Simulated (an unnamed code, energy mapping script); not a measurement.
# NiS: exchange couplings from total energies

Aim: the exchange couplings of NiS from the energies of a few collinear orders, and the ordering temperature that they give.

Method: r²SCAN with U = 3 eV on Ni d, ortho-atomic projectors; plane waves, U on orthogonalised atomic orbitals unless named otherwise, collinear spin, no spin–orbit coupling, in the unnamed code.

Report form: the programs' logs are mostly left out.

The database entry behind the starting cell differs from later determinations by our own check (about 0.4 % short), so it need not match the best structure at ambient conditions.

In doubt: warnings of the run leave room for a lower electronic state (step 2), so energies may not be the lowest and differences between runs may mislead.

## (1) Starting point

The structure is hexagonal, space group P6_3/mmc (No. 194). The conventional cell has a = 3.425 Å, b = 3.425 Å, c = 5.340 Å, α = 90.00°, β = 90.00°, γ = 120.00°. Nearest to Ni lie 6 S at 2.39 Å and 2 Ni at 2.67 Å. Nearest to S lie 6 Ni at 2.39 Å. Farther neighbours and most contacts between anions are not listed.

The U corrects the self-interaction that lets semilocal functionals spread d and f electrons too far. Its value here is typed, not computed.

## (2) A run to fix the orbital filling

A corrected shell can settle in several orbital fillings. One parallel run, with an occupation width a fifth wider than the orders use, therefore is to supply the occupation matrices. All orders start from them.

input.yaml reads:

```yaml
crystal:
  lattice:
    - [3.425, 0.0, 0.0]
    - [-1.7125, 2.966137008, 0.0]
    - [0.0, 0.0, 5.34]
  atoms:
    - { symbol: Ni, position: [0.0, 0.0, 0.0], spin: 2.0 }
    - { symbol: Ni, position: [0.0, 0.0, 0.5], spin: 2.0 }
    - { symbol: S, position: [0.333333333, 0.666666667, 0.25] }
    - { symbol: S, position: [0.666666667, 0.333333333, 0.75] }
magnetization:
  spin_polarized: true
kpoints:
  mp_grid: { grid: [12, 12, 7] }
hamiltonian:
  xc: r2scan
  hubbard:
    sites: [{ species: Ni, l: d, u_eff: 3.0 }]
    projectors: ortho-atomic
scf:
  occupations: { method: fermi_dirac, width: 0.06 }
output:
  eigenvalues: true
```

Started as:

```sh
dft run input.yaml --threads 4 --pin off --max-ram 8192MiB --backend cpu --events-out ev --progress --plain --runs-dir out
```

Wall time 20 s (4 threads of Arm Neoverse V1, shared host); peak memory 0.68 GiB.

This step gave:

| Property | Result |
| --- | --- |
| final state | ferromagnetic |
| electrons in the corrected shells | 8.458, 8.458 e |
| largest moment | 1.571 μB |

## (3) Run 1 (parallel; cell A, 4 atoms)

The parallel order is the zero of energy for this cell and mesh.

input.yaml, the sections that differ from step 2:

```yaml
hamiltonian:
  xc: r2scan
  hubbard:
    sites:
      - { species: Ni, l: d, u_eff: 3.0 }
      - { site: 0, l: d, u_eff: 3.0, starting_ns: [{ spin: up, occupation_matrix: ni1_major }, { spin: down, occupation_matrix: ni1_minor }] }
      - { site: 1, l: d, u_eff: 3.0, starting_ns: [{ spin: up, occupation_matrix: ni2_major }, { spin: down, occupation_matrix: ni2_minor }] }
    projectors: ortho-atomic
    occupation_matrices:
      ni1_major:
        matrix:
          - [0.993, 0.0, 0.0, 0.0, 0.0]
          - [0.0, 0.995, 0.0, 0.0, -0.001]
          - [0.0, 0.0, 0.995, -0.001, 0.0]
          - [0.0, 0.0, -0.001, 0.995, 0.0]
          - [0.0, -0.001, 0.0, 0.0, 0.995]
      ni1_minor:
        matrix:
          - [0.988, 0.0, 0.0, 0.0, 0.0]
          - [0.0, 0.506, 0.0, 0.0, -0.344]
          - [0.0, 0.0, 0.506, -0.344, 0.0]
          - [0.0, 0.0, -0.344, 0.744, 0.0]
          - [0.0, -0.344, 0.0, 0.0, 0.744]
      ni2_major:
        matrix:
          - [0.993, 0.0, 0.0, 0.0, 0.0]
          - [0.0, 0.995, 0.0, 0.0, 0.001]
          - [0.0, 0.0, 0.995, 0.001, 0.0]
          - [0.0, 0.0, 0.001, 0.995, 0.0]
          - [0.0, 0.001, 0.0, 0.0, 0.995]
      ni2_minor:
        matrix:
          - [0.988, 0.0, 0.0, 0.0, 0.0]
          - [0.0, 0.506, 0.0, 0.0, 0.344]
          - [0.0, 0.0, 0.506, 0.344, 0.0]
          - [0.0, 0.0, 0.344, 0.744, 0.0]
          - [0.0, 0.344, 0.0, 0.0, 0.744]
scf:
  occupations: { method: fermi_dirac, width: 0.05 }
# crystal, magnetization, kpoints, output: as in step 2
```

It took 16 s on 4 threads; peak memory 0.66 GiB; 61 s of CPU time.

Spin moment in the sphere by atom:

```tsv
atom	spin moment in the sphere (μB)
Ni1	1.57
Ni2	1.57
S3	0.30
S4	0.30
```

The run ends ferromagnetic.

## (4) Run 2 (compensated +−; cell A, 4 atoms)

This order reverses 2 of the 2 neighbours at 2.67 Å, 0 of the 6 neighbours at 3.42 Å and 12 of the 12 neighbours at 4.34 Å, counted for an average magnetic atom.

input.yaml, as its differences from that of step 3:

```diff
@@ -7,3 +7,3 @@
     - { symbol: Ni, position: [0.0, 0.0, 0.0], spin: 2.0 }
-    - { symbol: Ni, position: [0.0, 0.0, 0.5], spin: 2.0 }
+    - { symbol: Ni, position: [0.0, 0.0, 0.5], spin: -2.0 }
     - { symbol: S, position: [0.333333333, 0.666666667, 0.25] }
@@ -20,3 +20,3 @@
       - { site: 0, l: d, u_eff: 3.0, starting_ns: [{ spin: up, occupation_matrix: ni1_major }, { spin: down, occupation_matrix: ni1_minor }] }
-      - { site: 1, l: d, u_eff: 3.0, starting_ns: [{ spin: up, occupation_matrix: ni2_major }, { spin: down, occupation_matrix: ni2_minor }] }
+      - { site: 1, l: d, u_eff: 3.0, starting_ns: [{ spin: up, occupation_matrix: ni2_minor }, { spin: down, occupation_matrix: ni2_major }] }
     projectors: ortho-atomic
```

Run time: 18 s. Hardware: 4 threads; peak memory 0.78 GiB; 72 s of CPU time.

Spin moment in the sphere by atom:

```tsv
atom	spin moment in the sphere (μB)
Ni1	1.38
Ni2	-1.38
S3	0.00
S4	0.00
```

The run ends antiferromagnetic, 271.52 meV a magnetic atom below the parallel order of its cell.

## (5) Order 3: parallel, cell B of 8 atoms

The parallel order again, as the reference for this cell.

input.yaml, as its differences from that of step 4:

```diff
@@ -2,10 +2,14 @@
   lattice:
-    - [3.425, 0.0, 0.0]
-    - [-1.7125, 2.966137008, 0.0]
-    - [0.0, 0.0, 5.34]
+    - [-3.425, 0.0, 0.0]
+    - [0.0, 0.0, -5.34]
+    - [0.0, -5.932274016, 0.0]
   atoms:
+    - { symbol: Ni, position: [0.5, 0.0, 0.5], spin: 2.0 }
     - { symbol: Ni, position: [0.0, 0.0, 0.0], spin: 2.0 }
-    - { symbol: Ni, position: [0.0, 0.0, 0.5], spin: -2.0 }
-    - { symbol: S, position: [0.333333333, 0.666666667, 0.25] }
-    - { symbol: S, position: [0.666666667, 0.333333333, 0.75] }
+    - { symbol: Ni, position: [0.5, 0.5, 0.5], spin: 2.0 }
+    - { symbol: Ni, position: [0.0, 0.5, 0.0], spin: 2.0 }
+    - { symbol: S, position: [0.500000001, 0.75, 0.166666666] }
+    - { symbol: S, position: [0.0, 0.75, 0.666666666] }
+    - { symbol: S, position: [0.0, 0.25, 0.333333334] }
+    - { symbol: S, position: [0.499999999, 0.25, 0.833333334] }
 magnetization:
@@ -13,3 +17,3 @@
 kpoints:
-  mp_grid: { grid: [12, 12, 7] }
+  mp_grid: { grid: [11, 7, 6] }
 hamiltonian:
@@ -20,3 +24,5 @@
       - { site: 0, l: d, u_eff: 3.0, starting_ns: [{ spin: up, occupation_matrix: ni1_major }, { spin: down, occupation_matrix: ni1_minor }] }
-      - { site: 1, l: d, u_eff: 3.0, starting_ns: [{ spin: up, occupation_matrix: ni2_minor }, { spin: down, occupation_matrix: ni2_major }] }
+      - { site: 1, l: d, u_eff: 3.0, starting_ns: [{ spin: up, occupation_matrix: ni1_major }, { spin: down, occupation_matrix: ni1_minor }] }
+      - { site: 2, l: d, u_eff: 3.0, starting_ns: [{ spin: up, occupation_matrix: ni2_major }, { spin: down, occupation_matrix: ni2_minor }] }
+      - { site: 3, l: d, u_eff: 3.0, starting_ns: [{ spin: up, occupation_matrix: ni2_major }, { spin: down, occupation_matrix: ni2_minor }] }
     projectors: ortho-atomic
```

Run time: 96 s. Hardware: 4 threads; peak memory 1.7 GiB; 6.2 min of CPU time.

The run ends ferromagnetic. For each magnetic atom its energy differs from the parallel run of the first cell by 0.07 meV, an error that one common reference would have brought in.

## (6) Order 4: compensated +−−+, cell B of 8 atoms

This order reverses 2 of the 2 neighbours at 2.67 Å, 4 of the 6 neighbours at 3.42 Å and 4 of the 12 neighbours at 4.34 Å, counted for an average magnetic atom.

input.yaml, as its differences from that of step 5:

```diff
@@ -7,4 +7,4 @@
     - { symbol: Ni, position: [0.5, 0.0, 0.5], spin: 2.0 }
-    - { symbol: Ni, position: [0.0, 0.0, 0.0], spin: 2.0 }
-    - { symbol: Ni, position: [0.5, 0.5, 0.5], spin: 2.0 }
+    - { symbol: Ni, position: [0.0, 0.0, 0.0], spin: -2.0 }
+    - { symbol: Ni, position: [0.5, 0.5, 0.5], spin: -2.0 }
     - { symbol: Ni, position: [0.0, 0.5, 0.0], spin: 2.0 }
@@ -24,4 +24,4 @@
       - { site: 0, l: d, u_eff: 3.0, starting_ns: [{ spin: up, occupation_matrix: ni1_major }, { spin: down, occupation_matrix: ni1_minor }] }
-      - { site: 1, l: d, u_eff: 3.0, starting_ns: [{ spin: up, occupation_matrix: ni1_major }, { spin: down, occupation_matrix: ni1_minor }] }
-      - { site: 2, l: d, u_eff: 3.0, starting_ns: [{ spin: up, occupation_matrix: ni2_major }, { spin: down, occupation_matrix: ni2_minor }] }
+      - { site: 1, l: d, u_eff: 3.0, starting_ns: [{ spin: up, occupation_matrix: ni1_minor }, { spin: down, occupation_matrix: ni1_major }] }
+      - { site: 2, l: d, u_eff: 3.0, starting_ns: [{ spin: up, occupation_matrix: ni2_minor }, { spin: down, occupation_matrix: ni2_major }] }
       - { site: 3, l: d, u_eff: 3.0, starting_ns: [{ spin: up, occupation_matrix: ni2_major }, { spin: down, occupation_matrix: ni2_minor }] }
```

It took 1.8 min on 4 threads; peak memory 1.7 GiB; 7.1 min of CPU time.

The run ends antiferromagnetic, 154.33 meV a magnetic atom below the parallel order of its cell.

## (7) Run 5 (compensated +−+−; cell B, 8 atoms)

This order reverses 0 of the 2 neighbours at 2.67 Å, 4 of the 6 neighbours at 3.42 Å and 8 of the 12 neighbours at 4.34 Å, counted for an average magnetic atom.

input.yaml, as its differences from that of step 6:

```diff
@@ -8,4 +8,4 @@
     - { symbol: Ni, position: [0.0, 0.0, 0.0], spin: -2.0 }
-    - { symbol: Ni, position: [0.5, 0.5, 0.5], spin: -2.0 }
-    - { symbol: Ni, position: [0.0, 0.5, 0.0], spin: 2.0 }
+    - { symbol: Ni, position: [0.5, 0.5, 0.5], spin: 2.0 }
+    - { symbol: Ni, position: [0.0, 0.5, 0.0], spin: -2.0 }
     - { symbol: S, position: [0.500000001, 0.75, 0.166666666] }
@@ -25,4 +25,4 @@
       - { site: 1, l: d, u_eff: 3.0, starting_ns: [{ spin: up, occupation_matrix: ni1_minor }, { spin: down, occupation_matrix: ni1_major }] }
-      - { site: 2, l: d, u_eff: 3.0, starting_ns: [{ spin: up, occupation_matrix: ni2_minor }, { spin: down, occupation_matrix: ni2_major }] }
-      - { site: 3, l: d, u_eff: 3.0, starting_ns: [{ spin: up, occupation_matrix: ni2_major }, { spin: down, occupation_matrix: ni2_minor }] }
+      - { site: 2, l: d, u_eff: 3.0, starting_ns: [{ spin: up, occupation_matrix: ni2_major }, { spin: down, occupation_matrix: ni2_minor }] }
+      - { site: 3, l: d, u_eff: 3.0, starting_ns: [{ spin: up, occupation_matrix: ni2_minor }, { spin: down, occupation_matrix: ni2_major }] }
     projectors: ortho-atomic
```

Elapsed: 92 s, on 4 threads; peak memory 1.7 GiB.

The run ends antiferromagnetic, 135.01 meV a magnetic atom below the parallel order of its cell (energies taken at zero occupation width, not the printed F).

## (8) Order 6: uncompensated +++−, cell B of 8 atoms

This order reverses 1 of the 2 neighbours at 2.67 Å, 2 of the 6 neighbours at 3.42 Å and 6 of the 12 neighbours at 4.34 Å, counted for an average magnetic atom.

input.yaml, as its differences from that of step 7:

```diff
@@ -7,3 +7,3 @@
     - { symbol: Ni, position: [0.5, 0.0, 0.5], spin: 2.0 }
-    - { symbol: Ni, position: [0.0, 0.0, 0.0], spin: -2.0 }
+    - { symbol: Ni, position: [0.0, 0.0, 0.0], spin: 2.0 }
     - { symbol: Ni, position: [0.5, 0.5, 0.5], spin: 2.0 }
@@ -24,3 +24,3 @@
       - { site: 0, l: d, u_eff: 3.0, starting_ns: [{ spin: up, occupation_matrix: ni1_major }, { spin: down, occupation_matrix: ni1_minor }] }
-      - { site: 1, l: d, u_eff: 3.0, starting_ns: [{ spin: up, occupation_matrix: ni1_minor }, { spin: down, occupation_matrix: ni1_major }] }
+      - { site: 1, l: d, u_eff: 3.0, starting_ns: [{ spin: up, occupation_matrix: ni1_major }, { spin: down, occupation_matrix: ni1_minor }] }
       - { site: 2, l: d, u_eff: 3.0, starting_ns: [{ spin: up, occupation_matrix: ni2_major }, { spin: down, occupation_matrix: ni2_minor }] }
```

Run time: 2.3 min. Hardware: 4 threads; peak memory 2.1 GiB.

The run ends ferrimagnetic, 144.35 meV a magnetic atom below the parallel order of its cell.

## (9) Parallel start in cell C (8 atoms)

A new cell needs its own zero of energy.

This run holds the same structure in another cell (b 5.340 → 3.425 Å, c 5.932 → 10.680 Å, γ 90.0 → 120.0°).

input.yaml, as its differences from that of step 8:

```diff
@@ -2,14 +2,14 @@
   lattice:
-    - [-3.425, 0.0, 0.0]
-    - [0.0, 0.0, -5.34]
-    - [0.0, -5.932274016, 0.0]
+    - [3.425, 0.0, 0.0]
+    - [-1.7125, 2.966137008, 0.0]
+    - [0.0, 0.0, 10.68]
   atoms:
-    - { symbol: Ni, position: [0.5, 0.0, 0.5], spin: 2.0 }
     - { symbol: Ni, position: [0.0, 0.0, 0.0], spin: 2.0 }
-    - { symbol: Ni, position: [0.5, 0.5, 0.5], spin: 2.0 }
-    - { symbol: Ni, position: [0.0, 0.5, 0.0], spin: -2.0 }
-    - { symbol: S, position: [0.500000001, 0.75, 0.166666666] }
-    - { symbol: S, position: [0.0, 0.75, 0.666666666] }
-    - { symbol: S, position: [0.0, 0.25, 0.333333334] }
-    - { symbol: S, position: [0.499999999, 0.25, 0.833333334] }
+    - { symbol: Ni, position: [0.0, 0.0, 0.5], spin: 2.0 }
+    - { symbol: Ni, position: [0.0, 0.0, 0.25], spin: 2.0 }
+    - { symbol: Ni, position: [0.0, 0.0, 0.75], spin: 2.0 }
+    - { symbol: S, position: [0.333333333, 0.666666667, 0.125] }
+    - { symbol: S, position: [0.333333333, 0.666666667, 0.625] }
+    - { symbol: S, position: [0.666666667, 0.333333333, 0.375] }
+    - { symbol: S, position: [0.666666667, 0.333333333, 0.875] }
 magnetization:
@@ -17,3 +17,3 @@
 kpoints:
-  mp_grid: { grid: [11, 7, 6] }
+  mp_grid: { grid: [12, 12, 4] }
 hamiltonian:
@@ -26,3 +26,3 @@
       - { site: 2, l: d, u_eff: 3.0, starting_ns: [{ spin: up, occupation_matrix: ni2_major }, { spin: down, occupation_matrix: ni2_minor }] }
-      - { site: 3, l: d, u_eff: 3.0, starting_ns: [{ spin: up, occupation_matrix: ni2_minor }, { spin: down, occupation_matrix: ni2_major }] }
+      - { site: 3, l: d, u_eff: 3.0, starting_ns: [{ spin: up, occupation_matrix: ni2_major }, { spin: down, occupation_matrix: ni2_minor }] }
     projectors: ortho-atomic
```

Elapsed: 53 s, on 4 threads; peak memory 1.3 GiB; 3.4 min of CPU time.

The run ends ferromagnetic. For each magnetic atom its energy differs from the parallel run of the first cell by 0.07 meV, an error that one common reference would have brought in.

## (10) Order 8: compensated +−+−, cell C of 8 atoms

This order reverses 1 of the 2 neighbours at 2.67 Å, 0 of the 6 neighbours at 3.42 Å and 6 of the 12 neighbours at 4.34 Å, counted for an average magnetic atom.

input.yaml, as its differences from that of step 9:

```diff
@@ -7,5 +7,5 @@
     - { symbol: Ni, position: [0.0, 0.0, 0.0], spin: 2.0 }
-    - { symbol: Ni, position: [0.0, 0.0, 0.5], spin: 2.0 }
+    - { symbol: Ni, position: [0.0, 0.0, 0.5], spin: -2.0 }
     - { symbol: Ni, position: [0.0, 0.0, 0.25], spin: 2.0 }
-    - { symbol: Ni, position: [0.0, 0.0, 0.75], spin: 2.0 }
+    - { symbol: Ni, position: [0.0, 0.0, 0.75], spin: -2.0 }
     - { symbol: S, position: [0.333333333, 0.666666667, 0.125] }
@@ -24,5 +24,5 @@
       - { site: 0, l: d, u_eff: 3.0, starting_ns: [{ spin: up, occupation_matrix: ni1_major }, { spin: down, occupation_matrix: ni1_minor }] }
-      - { site: 1, l: d, u_eff: 3.0, starting_ns: [{ spin: up, occupation_matrix: ni1_major }, { spin: down, occupation_matrix: ni1_minor }] }
+      - { site: 1, l: d, u_eff: 3.0, starting_ns: [{ spin: up, occupation_matrix: ni1_minor }, { spin: down, occupation_matrix: ni1_major }] }
       - { site: 2, l: d, u_eff: 3.0, starting_ns: [{ spin: up, occupation_matrix: ni2_major }, { spin: down, occupation_matrix: ni2_minor }] }
-      - { site: 3, l: d, u_eff: 3.0, starting_ns: [{ spin: up, occupation_matrix: ni2_major }, { spin: down, occupation_matrix: ni2_minor }] }
+      - { site: 3, l: d, u_eff: 3.0, starting_ns: [{ spin: up, occupation_matrix: ni2_minor }, { spin: down, occupation_matrix: ni2_major }] }
     projectors: ortho-atomic
```

The job ended after 51 s (4 threads; peak memory 1.1 GiB).

The run ends antiferromagnetic, 172.16 meV a magnetic atom below the parallel order of its cell.

## (11) Mapping onto a Heisenberg model

Each energy difference is a sum of couplings weighted by the pairs that the order reverses. A few near shells are fitted to the differences by least squares. Energies are those extrapolated to zero occupation width, not the free energies F.

Energies from the parallel order of the same cell:

```tsv
order	atoms	energy (meV a magnetic atom)	moments (μB)	moments kept as typed	opposed neighbours at 2.67, 3.42, 4.34 Å
parallel in cell A	4	0.00	1.57	yes	0, 0, 0
compensated +− in cell A	4	-271.52	1.38	yes	2, 0, 12
parallel in cell B	8	0.00	1.57	yes	0, 0, 0
compensated +−−+ in cell B	8	-154.33	1.47	yes	2, 4, 4
compensated +−+− in cell B	8	-135.01	1.44	yes	0, 4, 8
uncompensated +++− in cell B	8	-144.35	1.35 to 1.56	yes	1, 2, 6
parallel in cell C	8	0.00	1.57	yes	0, 0, 0
compensated +−+− in cell C	8	-172.16	1.45	yes	1, 0, 6
```

The Heisenberg fit (each pair counts twice, positive J is ferromagnetic):

```tsv
pair	distance (Å)	neighbours	J (meV)
Ni–Ni	2.67	2	-20.6
Ni–Ni	3.42	6	-1.17
Ni–Ni	4.34	12	-7.91
Ni–Ni	5.34	2	-8.99
```

These orders cannot tell some unfitted shells from fitted ones: the value at 3.42 Å holds J(3.42) + J(5.93) + 2 J(6.34), the value at 4.34 Å holds J(4.34) + J(6.51) and the value at 5.34 Å holds J(5.34) + 6 J(6.34); other unfitted shells add to the values wholly or in part. No temperature is drawn.

Limits of this fit: some orders are gapless and others have a gap.

## (12) Against another level

The first set of orders, under PBE+U (6 eV), took 30 min of CPU time summed over its finished orders (seed run apart), these 37 min.

```tsv
quantity	this set	first set
J at 2.67 Å, meV	-20.6	-19.4
J at 3.42 Å, meV	-1.17	-2.64
J at 4.34 Å, meV	-7.91	-9.00
J at 5.34 Å, meV	-8.99	-10.5
```

The coupling that led in the first set goes from -19.4 to -20.6 meV.

## (13) Summary of results

- lowest order tried: compensated +− in cell A
- largest fitted value (a combination of shells), Ni–Ni at 2.67 Å: -20.6 meV

In words: Of the orders tried, NiS prefers the order “compensated +− in cell A” under r²SCAN+U (3 eV), with 2 of 2 neighbours at 2.67 Å, 0 of 6 neighbours at 3.42 Å and 12 of 12 neighbours at 4.34 Å opposed. The coupling at 2.67 Å is 1.1 times that of the first set, at 1.2 times the CPU time. The largest fitted coupling is the Ni–Ni pair at 2.67 Å, antiferromagnetic at -21 meV, across a ligand at about 68°. The orders also reverse pairs at 5.93 Å, which are not fitted, so the fitted values hold their part too. The 5 differences hold only 4 independent equations for a pair model, so the fit of 4 couplings has none to spare and its small miss tests the pair form alone. In the fitted orders moments change by up to 14 % against the parallel run of the same cell, so the mapping is rough. With a near shell that the orders cannot separate, no temperature is given. The fit is in doubt: some orders are gapless and others have a gap. The couplings are then rough, the small ones most of all.

[Logs and program files are shortened in this print: banners, set-up blocks, solver, clock and traceback lines can be left out without a mark of their own.]

[Logs are printed without paths, hosts, clocks, repeated set-up lines and the standing remarks that a program may print on its own settings, such as how far it seeks lower states.]

[Hosts, paths, dates, database ids (printed as entryN), source tags and the programs' standing remarks are cut or masked in the printed files.]

[Where a cell is said to come from a database of computed structures, the database is the Materials Project.]
